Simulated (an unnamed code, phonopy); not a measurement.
## RbH: energy less the reference against volume, fitted and tested on a withheld row

The database entry behind the starting cell differs from later determinations by our own check (0.1 to 0.3 % short, probably kX units), so it need not match the best structure at ambient conditions.

System: RbH, 1 Rb and 1 H in the cell, space group Fm-3m. From the study “RbH (Fm-3m): phonons against volume”.

Method: DFT LDA, scalar-relativistic, plane waves, PAW (unnamed code). Settings shared by all rows: cutoff 420 eV.

The table, with one value held back:

```tsv
volume (Å³/atom)	energy less the reference (meV/atom)
23.491	1.054
23.854	0.261
24.218	0.000
24.581	0.246
24.944	?
25.429	2.571
```

Fit the rows given and predict the energy less the reference at volume = 24.944 Å³/atom.

**Law.** Energy against volume follows the Birch–Murnaghan form, which is a polynomial in the Eulerian strain: second order (which fixes B′ at 4), a parabola in t = (V/24.581)^(−2/3) − 1. In symbols, E = c0 + c1 t + c2 t², with energy less the reference in meV/atom.

**Fit.** Least squares on 5 rows gives c0 = 0.24634, c1 = -49.0563 and c2 = 2456.1.

```tsv
volume (Å³/atom)	t	computed	fit	computed − fit
23.491	0.030699	1.054	1.0551	-0.0011
23.854	0.020216	0.261	0.2584	0.0026
24.218	0.0099678	0.000	0.0014	-0.0014
24.581	0	0.246	0.2463	-0.0003
25.429	-0.022357	2.571	2.5708	0.0002
```

The slope vanishes at t = 0.009987, so the minimum lies at V = 24.581 × (1 + t)^(−3/2) = 24.22 Å³/atom. There B = V d²E/dV² = (4/9)(1 + t)² (d²E/dt²) / V = 14.7 GPa.

**Prediction.** At volume = 24.944 Å³/atom, t = -0.0097254, so the law predicts 0.9557 meV/atom. The computed value is 0.959 meV/atom, 0.0033 above the prediction. The row lies between fitted rows, so this is an interpolation. The miss is 2.3 times the rms residual of the fit, 0.0014.

Wall times in the study that this comes from, which may hold more runs than are used here (unnamed code, LDA, RbH, 2 atoms, cutoff 420 eV), all on 2 threads of Arm Neoverse V2, shared host:

| run | k-mesh | q-mesh | runs | wall time |
| --- | --- | --- | --- | --- |
| SCF | 6×6×6 | – | 1 | 0.78 s |
| cell relaxation | 8×8×8 | – | 3 | 2 to 5.8 s each |
| DFPT phonons | 8×8×8 | 4×4×4 | 6 | 1.9 to 2.2 min each |
| SCF | 8×8×8 | – | 5 | 0.96 to 1.3 s each |

[Logs are printed without paths, hosts, clocks, repeated set-up lines and the standing remarks that a program may print on its own settings, such as how far it seeks lower states.]

[Hosts, paths, dates, database ids (printed as entryN), source tags and the programs' standing remarks are cut or masked in the printed files.]

[A step with changed settings may run another functional than the one named; its input shows which.]
